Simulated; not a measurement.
## Band gap of Bi2Te2Se (layers cut from the bulk crystal) from density functionals to GW

What gap does each level of theory give for Bi2Te2Se (layers cut from the bulk crystal), and in what time?

Method: density functionals, hybrids and G0W0, plane waves, PAW.

## Step 1: Starting point

The cell holds 5 atoms: 2 Te, 2 Bi and 1 Se. Cell: a = 4.271 Å, b = 4.271 Å, c = 37.700 Å, α = 90.0°, β = 90.0°, γ = 120.0°. It derives from Bi2Te2Se. Vacuum lies along c.

Coordinates:

```cif
data_structure
_symmetry_space_group_name_H-M 'P 1'
_symmetry_Int_Tables_number 1
_cell_length_a 4.2709
_cell_length_b 4.2709
_cell_length_c 37.7000
_cell_angle_alpha 90.000
_cell_angle_beta 90.000
_cell_angle_gamma 120.000
_cell_volume 595.53
loop_
_atom_site_label
_atom_site_type_symbol
_atom_site_fract_x
_atom_site_fract_y
_atom_site_fract_z
_atom_site_occupancy
Te1 Te 0.21959 0.43919 0.40362 1
Bi2 Bi 0.55293 0.10586 0.45092 1
Se3 Se 0.88626 0.77252 0.50000 1
Bi4 Bi 0.21959 0.43919 0.54908 1
Te5 Te 0.55293 0.10586 0.59638 1
```

The structure was relaxed with PBE-D3(BJ). The runs that relaxed it are not among those shown. Spin-orbit coupling is left out unless a step names it. The Coulomb interaction is cut off across the vacuum.

The logs state that the PAW files were generated under PBE.

## Step 2: PBE on the 6×6×1 mesh

Levels along a band path and on the mesh show where this functional puts the band edges.

This step: DFT, PBE, plane waves, PAW; PAW set soft_1.

File input.yaml:

```yaml
crystal:
  lattice:
    - [4.2708681807, 0.0, 0.0]
    - [-2.1354340904, 3.6986803407, 0.0]
    - [0.0, 0.0, 37.7]
  atoms:
    - { symbol: Te, position: [0.2195947973, 0.4391895927, 0.4036221036] }
    - { symbol: Bi, position: [0.5529281307, 0.1058562593, 0.4509186081] }
    - { symbol: Se, position: [0.886261464, 0.772522926, 0.5] }
    - { symbol: Bi, position: [0.2195947973, 0.4391895927, 0.5490813919] }
    - { symbol: Te, position: [0.5529281307, 0.1058562593, 0.5963778964] }
  periodic: [true, true, false]
kpoints:
  mp_grid: { grid: [6, 6, 1] }
  band_path:
    path:
      - [0, 0, 0]
      - [0.5, 0, 0]
      - [0.3333333333333, 0.3333333333333, 0]
      - [0, 0, 0]
    npoints: 10
hamiltonian:
  xc: pbe
  pseudopotentials: { kind: paw, paw: { folder: soft_1 } }
scf:
  occupations: { method: fermi_dirac, width: 0.02 }
  n_extra_bands: 5
output:
  eigenvalues: true
  write_density: true
  write_potential: true
  elf: true
  volumetric_format: npy
```

Command:

```
$ dft run input.yaml --threads 4 --pin off --max-ram 17510MiB --backend cpu --events-out ev --progress --plain --runs-dir out
```

Numbers of over 12 decimals in the logs are rounded to 6 here.

Log:

```text
scf.n_extra_bands = 5 over 39 filled bands (N_el = 78.0): the run solves 44 bands
Engine: dft, x86_64-unknown-linux-gnu
Pseudopotentials: kind: paw
Pseudopotential: Te, paw, valence charge 16, recommended cutoff 420 eV (normal), soft_1/Te.paw
Pseudopotential: Bi, paw, valence charge 15, recommended cutoff 420 eV (normal), soft_1/Bi.paw
Pseudopotential: Se, paw, valence charge 16, recommended cutoff 420 eV (normal), soft_1/Se.paw
Functional definition: PBE
  parameter kappa = 0.804
  parameter beta = 0.066725
  exchange = pbe_x(kappa = kappa, mu = beta*pi^2/3)
  correlation = pbe_c(beta = beta)
Crystal: 5 atoms, lattice volume = 595.531 Å³
Basis set: ecut = 420 eV, 11639 PW (Γ)
Bands: 44, of which v1, the nominal top of the filled ones, is band 39 counted from 1 (38 counted from 0)
Symmetry: 12 space group operations
Space group: P-3m1 (ITA 164), of the structure as read, at distance tolerance 8.4e-5 Å
k-points: 7 of 36
Non-local potential: Te, projectors of the file, l = 0: 2, l = 1: 2, l = 2: 2, l = 3: 1
Non-local potential: Bi, projectors of the file, l = 0: 2, l = 1: 2, l = 2: 2, l = 3: 1
Non-local potential: Se, projectors of the file, l = 0: 2, l = 1: 2, l = 2: 3, l = 3: 1
PAW form: soft (Blöchl's): semilocal exchange-correlation on the pseudo side does not see the compensation charge
PAW one-centre angular grid: Te, 590 points (default); XC on 64 Gauss nodes
PAW one-centre angular grid: Bi, 590 points (default); XC on 64 Gauss nodes
PAW one-centre angular grid: Se, 590 points (default); XC on 64 Gauss nodes
Initial density: superposition of atomic densities (neutral atoms: chi_scale 0, normalization atom)
Initial wavefunctions: pseudopotential atomic-orbital guess
Functional: x = pbe(κ = 0.804, μ = 0.219515), c = pbe(β = 0.066725)
iter 1 solved again at ethr=2.54e-3 eV; its pass at ethr=3.10e-3 eV (dr2=1.98e0 eV) is discarded
SCF iter   1: F=—  HF=-44229.615862 eV  |F-HF|=—  |Δ(HF+E_count)|=         —  Δρ=1.22e-2  dr2=1.99e0  ethr=2.54e-3  ⟨swp⟩=1.0  Hψ=2130  notcnv=0
preconditioner: auto → Resta (q_TF=auto, 1.944 Å⁻¹)  ε∞=2.0  [insulator: Δε(μ)=1.370 eV  Ē_g=7.957 eV  σ=0.020 eV  W_gap=1.00  n_scr=88 (ndim 8)  ℏωp=8.1 eV  f_vac=0.704  D(μ)=0.00/eV (n_scr^D=0)  ε∞_Penn≈2.0  vacuum switching on, ρ_ref=4.6e-3 e/Å³]
SCF iter   2: F=—  HF=-44229.188842 eV  |F-HF|=—  |Δ(HF+E_count)|=   4.27e-1  Δρ=4.75e-3  dr2=5.32e-1  ethr=2.54e-3  ⟨swp⟩=4.0  Hψ=564  notcnv=0
SCF iter   3: F=—  HF=-44229.204319 eV  |F-HF|=—  |Δ(HF+E_count)|=   1.55e-2  Δρ=4.17e-3  dr2=7.00e-1  ethr=6.82e-4  ⟨swp⟩=4.0  Hψ=546  notcnv=0  defer=6
SCF iter   4: F=—  HF=-44229.138175 eV  |F-HF|=—  |Δ(HF+E_count)|=   6.61e-2  Δρ=1.97e-3  dr2=2.84e-2  ethr=6.82e-4  ⟨swp⟩=3.4  Hψ=459  notcnv=0  defer=6
SCF iter   5: F=—  HF=-44229.138863 eV  |F-HF|=—  |Δ(HF+E_count)|=   6.88e-4  Δρ=4.60e-4  dr2=9.67e-4  ethr=3.65e-5  ⟨swp⟩=3.3  Hψ=539  notcnv=0  defer=6
SCF iter   6: F=—  HF=-44229.139225 eV  |F-HF|=—  |Δ(HF+E_count)|=   3.63e-4  Δρ=1.06e-4  dr2=5.41e-5  ethr=1.24e-6  ⟨swp⟩=3.6  Hψ=654  notcnv=0  defer=6
SCF iter   7: F=—  HF=-44229.139114 eV  |F-HF|=—  |Δ(HF+E_count)|=   1.12e-4  Δρ=2.64e-5  dr2=4.21e-6  ethr=6.94e-8  ⟨swp⟩=3.1  Hψ=637  notcnv=0  defer=6
SCF iter   8: F=—  HF=-44229.139118 eV  |F-HF|=—  |Δ(HF+E_count)|=   4.54e-6  Δρ=5.69e-6  dr2=3.63e-7  ethr=5.40e-9  ⟨swp⟩=2.6  Hψ=466  notcnv=0  defer=6
SCF iter   9: F=-44229.139119 eV  HF=-44229.139119 eV  |F-HF|=1.99e-8  |Δ(HF+E_count)|=   3.19e-7  Δρ=1.76e-6  dr2=1.57e-8  ethr=1.28e-10  ⟨swp⟩=12.6  Hψ=1053  notcnv=0
SCF 1 converged in 9 iterations: F = -44229.139119 eV  dr2 = 1.57e-8
[...]
NSCF: frozen V_eff on 31 k-points
WARN: The output density's exchange-correlation potential varies sharply where the density is thin. Do not read a vacuum level from v_tot or v_xc, or from such a field of the output density. On a cell that repeats whose density bears no net charge and no dipole along the vacuum's axis use v_es (v_loc + v_h of the components); under efield.dipole_correction with no amplitude use v_es + v_field, which holds any externa [...]
SCF converged after 9 iterations
Free energy (F): -44229.139119 eV
Harris-Foulkes:  -44229.139119 eV  (|F-HF|=1.99e-8)
Internal energy: -44229.139119 eV  (E = F + TS)
E sigma→0 (E₀):  -44229.139119 eV
Fermi energy:    -4.981708 eV
--- Per-component energies (eV) ---
  E_band       = -2199.138587
  E_kinetic    = 958.540488
  E_local      = -231076.784401  (includes V_loc(G=0)·N_el)
  E_nonlocal   = 594.693406
  E_hartree    = 114722.488861
  E_xc         = -634.123429
  E_vxc        = -556.934485  (∫ρ·V_xc dr)
  E_paw        = -32795.313475  (= ΣΔE_a)
  E_vpaw       = -1563.636202  (= ΣTr[D̂ρ^β])
  E_aug_tail   = 0.000234  (compensation charges beyond the density's cutoff)
  E_ewald      = 104001.359198
  E_smearing   = -0.000000  (= −TS)
  E_closure    = -0.000000  (closes the sum)
  Σ components = -44229.139119   (vs F -44229.139119, Δ=0.00e0)
--- Band table (eV; the first three rows and the last of 7) ---
  k-point 0: bands = [... 35 lower, -6.0002, -5.7777, -5.7054, -5.7054, -4.4444, -3.5959, -3.5959, -2.8684, ... 1 higher]
  k-point 1: bands = [... 35 lower, -6.3461, -5.7884, -5.7660, -5.5552, -3.8540, -3.2190, -3.0781, -2.5325, ... 1 higher]
  k-point 2: bands = [... 35 lower, -6.9197, -6.4444, -5.9502, -5.7795, -3.8012, -2.9133, -2.7309, -2.0770, ... 1 higher]
  k-point 6: bands = [... 35 lower, -7.6010, -6.6950, -5.8539, -5.8539, -3.5076, -2.4497, -2.4497, -1.6098, ... 1 higher]
```

Elapsed: 5.7 s, on 4 threads of Intel Xeon 6975P-C (Granite Rapids), shared host; peak memory 1.1 GiB; 21 s of CPU time.

The column dr2 measures how far the density is from self-consistency, as an energy; F and HF (Harris–Foulkes) agree once it is small.

This step gave:

```
filled bands                    : 39
gap                             : 0.9327 eV
valence top at                  : k = (0.067, 0.067, 0.000)
conduction bottom at            : Γ
least direct gap                : 1.250 eV
cell height                     : 37.7 Å
thickness between outer atoms   : 7.267 Å
ionisation potential (top face) : 5.377 eV
electron affinity (top face)    : 4.444 eV
```

Over mesh and path the gap is 0.933 eV, from k = (0.067, 0.067, 0.000) to k = Γ. The least direct gap found is 1.250 eV, at k = (0.050, 0.000, 0.000). On the 6×6×1 mesh alone the same run gives 1.111 eV, so that mesh misses an edge of PBE: 1.111 − 0.933 = +0.178 eV. The program's warnings for this run: xc potential rough in thin density.

## Step 3: PBE+SOC on the 6×6×1 mesh

This run has two-component orbitals with spin-orbit coupling.

This step: DFT, PBE with spin-orbit coupling, plane waves, PAW; PAW set soft_1.

Changes to input.yaml since step 2:

```diff
@@ -23,11 +23,10 @@
   xc: pbe
-  pseudopotentials: { kind: paw, paw: { folder: soft_1 } }
+  pseudopotentials: { kind: paw_fr, paw: { folder: soft_1 } }
 scf:
   occupations: { method: fermi_dirac, width: 0.02 }
-  n_extra_bands: 5
+  n_extra_bands: 10
+magnetization:
+  noncollinear: true
+  spin_orbit: true
 output:
   eigenvalues: true
-  write_density: true
-  write_potential: true
-  elf: true
-  volumetric_format: npy
```

Log:

```text
[...]
non-collinear run that drives no moment, with spin-orbit: no starting moment large enough to seed its density (crystal.atoms[].spin), no starting occupations that ask for one, no magnetisation constraint and no magnetic field, so the semilocal B_xc is pinned to zero
Crystal: 5 atoms, lattice volume = 595.531 Å³
Basis set: ecut = 420 eV, 11639 PW (Γ)
Bands: 88, of which v1, the nominal top of the filled ones, is band 78 counted from 1 (77 counted from 0)
Symmetry: 12 space group operations + 12 with time reversal
[...]
k-points: 7 of 36
Projection manifold: j_resolved (fully-relativistic pseudo-atomic orbitals)
[...]
SCF iter   1: F=—  HF=-44318.604839 eV  |F-HF|=—  |Δ(HF+E_count)|=         —  Δρ=1.11e-2  dr2=1.51e0  dr2_m=0.00e0 (ungated)  ethr=1.97e-3  |M|=0.00e0 ∫|m|=0.00e0 μB  |m|>n=0.0e0 m-floor=0.0e0 τ_xc=0.0e0  β_m=0.30  ⟨swp⟩=1.4  Hψ=2140  notcnv=0
[...]
site 1: m = (+0.0000, +0.0000, +0.0000) μB, |m| = 0.0000 μB  (R = 1.26 Å)
  site 2: m = (+0.0000, +0.0000, +0.0000) μB, |m| = 0.0000 μB  (R = 1.27 Å)
  site 3: m = (+0.0000, +0.0000, +0.0000) μB, |m| = 0.0000 μB  (R = 1.26 Å)
  site 4: m = (+0.0000, +0.0000, +0.0000) μB, |m| = 0.0000 μB  (R = 1.26 Å)
Free energy (F): -44318.242286 eV
[...]
Internal energy: -44318.242283 eV  (E = F + TS)
E sigma→0 (E₀):  -44318.242284 eV
Entropy (-TS):   -0.000003 eV (-0.001 meV/atom)
Fermi energy:    -5.136202 eV
[...]
--- Band table (eV; the first three rows and the last of 7) ---
  k-point 0: bands = [... 74 lower, -5.5256, -5.5256, -5.3459, -5.3459, -4.9539, -4.9539, -3.8711, -3.8711, ... 6 higher]
  k-point 1: bands = [... 74 lower, -5.6124, -5.6124, -5.3602, -5.3602, -4.2400, -4.2400, -3.5838, -3.5838, ... 6 higher]
  k-point 2: bands = [... 74 lower, -5.9239, -5.9239, -5.6049, -5.6049, -4.0637, -4.0637, -2.9384, -2.9384, ... 6 higher]
  k-point 6: bands = [... 74 lower, -5.8282, -5.8282, -5.7501, -5.7501, -3.6925, -3.6925, -2.8787, -2.8787, ... 6 higher]
[key lines of the parts left out:]
SCF converged after 11 iterations
Magnetization: |M| = 0.0000 μB,  M = (+0.0000, +0.0000, +0.0000) μB
```

The job ended after 48 s (4 threads; peak memory 3.4 GiB).

Numbers from this step:

```yaml
filled_bands: 78
gap: 0.2868 eV
valence_top_at: k = (0.033, 0.033, 0.000)
conduction_bottom_at: Γ
least_direct_gap: 0.3920 eV
cell_height: 37.7 Å
thickness_between_outer_atoms: 7.267 Å
ionisation_potential_top_face: 5.241 eV
electron_affinity_top_face: 4.954 eV
```

Over mesh and path the gap is 0.287 eV, from k = (0.033, 0.033, 0.000) to k = Γ. The least direct gap found is 0.392 eV, at k = Γ. PBE+SOC against PBE: 0.287 − 0.933 = −0.646 eV. Mesh, set of files and cutoff are the same, but the valence top lies at another k point, so this need not be the shift of one pair of states.

## Step 4: HSE06 on the 3×3×1 mesh

HSE06 mixes in a quarter of exact exchange at short range.

This step: DFT, HSE06, plane waves, PAW; PAW set soft_1.

input.yaml, the sections that differ from step 3:

```yaml
kpoints:
  mp_grid: { grid: [3, 3, 1] }
  band_path:
    path:
      - [0.0, 0.0, 0.0]
      - [0.5, 0.0, 0.0]
      - [0.3333333333, 0.3333333333, 0.0]
      - [0.0666666667, 0.0666666667, 0.0]
      - [0.05, 0.0, 0.0]
    npoints: 1
hamiltonian:
  xc: hse06
  pseudopotentials: { kind: paw, paw: { folder: soft_1 } }
scf:
  occupations: { method: fixed }
  n_extra_bands: 5
  convergence: { dr2_threshold: 1.0e-10 }
# crystal, output: as in step 3
# magnetization: removed
```

Log:

```text
[...]
davidson cushion auto → on  (no smearing: the cushion is to keep the highest requested band from converging to the state above it; pin scf.eigensolver.cushion to override)
Crystal: 5 atoms, lattice volume = 595.531 Å³
Basis set: ecut = 420 eV, 11639 PW (Γ)
Bands: 44, of which v1, the nominal top of the filled ones, is band 39 counted from 1 (38 counted from 0)
Symmetry: 12 space group operations
[...]
k-points: 3 of 9
[...]
Internal energy: -44246.471258 eV  (E = F + TS)
E sigma→0 (E₀):  -44246.471258 eV
Fermi energy:    -6.123996 eV
[...]
--- Band table (eV) ---
  k-point 0: bands = [... 35 lower, -6.4990, -6.2021, -6.2021, -6.1240, -4.3333, -3.5311, -3.5311, -2.6678, ... 1 higher]
  k-point 1: bands = [... 35 lower, -7.5008, -6.9973, -6.4840, -6.1732, -3.6895, -2.7880, -2.5732, -1.8342, ... 1 higher]
  k-point 2: bands = [... 35 lower, -8.2221, -7.2686, -6.3115, -6.3115, -3.3866, -2.2519, -2.2519, -1.3662, ... 1 higher]
  the weakly bound empty levels are not read free of the cell's end (exact_exchange)
[key lines of the parts left out:]
Free energy (F): -44246.471258 eV
```

Run time: 80 s. Hardware: 4 threads; peak memory 5.1 GiB; 4.8 min of CPU time.

Numbers from this step:

```
gap                             : 1.425 eV
valence top at                  : k = (0.067, 0.067, 0.000)
conduction bottom at            : Γ
least direct gap                : 1.721 eV
ionisation potential (top face) : 5.758 eV
electron affinity (top face)    : 4.333 eV
exact-exchange fraction         : 0.25
```

Over mesh and listed points the gap is 1.425 eV, from k = (0.067, 0.067, 0.000) to k = Γ. The least direct gap found is 1.721 eV, at k = (0.050, 0.000, 0.000). On the 3×3×1 mesh alone the same run gives 1.791 eV, so that mesh misses an edge of HSE06: 1.791 − 1.425 = +0.366 eV. HSE06 against PBE: 1.425 − 0.933 = +0.492 eV. The runs also differ in mesh (6×6×1 and 3×3×1), so how much of this comes from the functional alone is not known.

## Step 5: PBE0 on the 3×3×1 mesh

PBE0 mixes in a quarter of exact exchange at all distances.

This step: DFT, PBE0, plane waves, PAW; PAW set soft_1.

Changes to input.yaml since step 4:

```diff
@@ -23,3 +23,3 @@
 hamiltonian:
-  xc: hse06
+  xc: pbe0
   pseudopotentials: { kind: paw, paw: { folder: soft_1 } }
@@ -28,3 +28,2 @@
   n_extra_bands: 5
-  convergence: { dr2_threshold: 1.0e-10 }
 output:
```

Log:

```text
[...]
Crystal: 5 atoms, lattice volume = 595.531 Å³
Basis set: ecut = 420 eV, 11639 PW (Γ)
Bands: 44, of which v1, the nominal top of the filled ones, is band 39 counted from 1 (38 counted from 0)
Symmetry: 12 space group operations
[...]
k-points: 3 of 9
[...]
SCF iter   8: F=-44229.041289 eV  HF=-44229.041352 eV  |F-HF|=6.31e-5  |Δ(HF+E_count)|=   4.77e-5  Δρ=6.07e-5  dr2=6.89e-5  ethr=4.35e-7  ⟨swp⟩=2.0  Hψ=291  notcnv=0
[...]
Internal energy: -44238.484992 eV  (E = F + TS)
E sigma→0 (E₀):  -44238.484992 eV
Fermi energy:    -6.445132 eV
[...]
--- Band table (eV) ---
  k-point 0: bands = [... 35 lower, -6.8570, -6.5455, -6.5455, -6.4451, -4.0317, -3.2178, -3.2178, -2.3276, ... 1 higher]
  k-point 1: bands = [... 35 lower, -7.8736, -7.3406, -6.8239, -6.5007, -3.3799, -2.4651, -2.2489, -1.4850, ... 1 higher]
  k-point 2: bands = [... 35 lower, -8.6035, -7.6058, -6.6380, -6.6380, -3.0713, -1.9254, -1.9254, -1.0103, ... 1 higher]
  the weakly bound empty levels are not read free of the cell's end (exact_exchange)
[key lines of the parts left out:]
Free energy (F): -44238.484992 eV
```

It took 77 s on 4 threads; peak memory 5.1 GiB.

Numbers from this step:

```
gap                             : 1.961 eV
valence top at                  : k = (0.067, 0.067, 0.000)
conduction bottom at            : Γ
least direct gap                : 2.292 eV
ionisation potential (top face) : 5.993 eV
electron affinity (top face)    : 4.032 eV
exact-exchange fraction         : 0.25
```

Over mesh and listed points the gap is 1.961 eV, from k = (0.067, 0.067, 0.000) to k = Γ. The least direct gap found is 2.292 eV, at k = (0.050, 0.000, 0.000). On the 3×3×1 mesh alone the same run gives 2.413 eV, so that mesh misses an edge of PBE0: 2.413 − 1.961 = +0.452 eV. PBE0 against HSE06: 1.961 − 1.425 = +0.536 eV, with the same mesh, files and cutoff, and both edges at the same k points.

## Step 6: G0W0@PBE, 6×6×1 mesh, 708 empty bands, screening to 65 eV, PAW set soft_1 files

G0W0 replaces the xc potential by a self-energy built once from the orbitals of the start. Levels are corrected in the window of bands that the input names, at points of the mesh.

This step: G0W0 on PBE, plane waves, PAW; PAW set soft_1.

Changes to input.yaml since step 5:

```diff
@@ -13,13 +13,5 @@
 kpoints:
-  mp_grid: { grid: [3, 3, 1] }
-  band_path:
-    path:
-      - [0.0, 0.0, 0.0]
-      - [0.5, 0.0, 0.0]
-      - [0.3333333333, 0.3333333333, 0.0]
-      - [0.0666666667, 0.0666666667, 0.0]
-      - [0.05, 0.0, 0.0]
-    npoints: 1
+  mp_grid: { grid: [6, 6, 1] }
 hamiltonian:
-  xc: pbe0
+  xc: pbe
   pseudopotentials: { kind: paw, paw: { folder: soft_1 } }
@@ -27,4 +19,8 @@
   occupations: { method: fixed }
-  n_extra_bands: 5
-output:
-  eigenvalues: true
+  convergence: { dr2_threshold: 1.0e-10 }
+gw:
+  n_empty_bands: 708
+  ecut_chi: 65.0
+  qp_bands: [v2, c2]
+  qp_kpoints: band_edges
+  screening: { model: contour_deformation }
```

Log:

```text
[...]
Crystal: 5 atoms, lattice volume = 595.531 Å³
Basis set: ecut = 420 eV, 11639 PW (Γ)
Bands: 47, of which v1, the nominal top of the filled ones, is band 39 counted from 1 (38 counted from 0)
Symmetry: 12 space group operations
[...]
k-points: 7 of 36
[...]
1    41     -3.2190   -10.3989    -2.9327   -13.6101  0.7276    -2.9380    -2.9406  root
[...]
6    38     -5.8539   -15.5758     1.3379   -13.9827  0.7101    -6.1114    -6.1090  root
     6    39     -5.8539   -15.5758     1.3379   -13.9827  0.7101    -6.1114    -6.1090  root
     6    40     -3.5076    -9.1974    -2.9800   -12.4044  0.7332    -3.2789    -3.2806  root
     6    41     -2.4497    -9.8229    -3.3678   -13.4941  0.7154    -2.1426    -2.1463  root
[key lines of the parts left out:]
SCF converged after 11 iterations
Free energy (F): -44229.139119 eV
Fermi energy:    -5.555144 eV
```

The job ended after 5.5 min (4 threads; peak memory 6.8 GiB; 21 min of CPU time).

Numbers from this step:

| Quantity | Value |
| --- | --- |
| bands summed | 747 |
| plane waves in the screening matrix | 703 |
| G0W0 gap over the corrected points | 1.562 eV |
| k of the valence top | 0, 0.1667, 0 |
| k of the conduction bottom | 0, 0, 0 |
| starting gap on the mesh | 1.111 eV |
| Z at the valence top | 0.7165 |
| Z at the conduction bottom | 0.7465 |
| least direct G0W0 gap over the corrected points | 1.769 eV |

Over all 7 irreducible mesh points the G0W0 gap is 1.562 eV, from k = (0.000, 0.167, 0.000) to k = Γ. The PBE gap of this run on the mesh is 1.111 eV. The two states that bound the G0W0 gap lie that far apart at the start, so the correction of the gap is 1.562 − 1.111 = +0.451 eV.

(Continued in part 2 of 2.)

[Paths, hosts, dates, memory and timing lines, banners, echoed tables and standing remarks are left out of the program output.]

[Logs are printed without paths, hosts, clocks, repeated set-up lines and the standing remarks that a program may print on its own settings, such as how far it seeks lower states.]

[Runs of the session that timed out or met a known fault of the program may be left out.]

[Cells called generated may have been cut or substituted from an entry of the Crystallography Open Database or the Materials Project.]

[Hosts, paths, dates, database ids (printed as entryN), source tags and the programs' standing remarks are cut or masked in the printed files.]
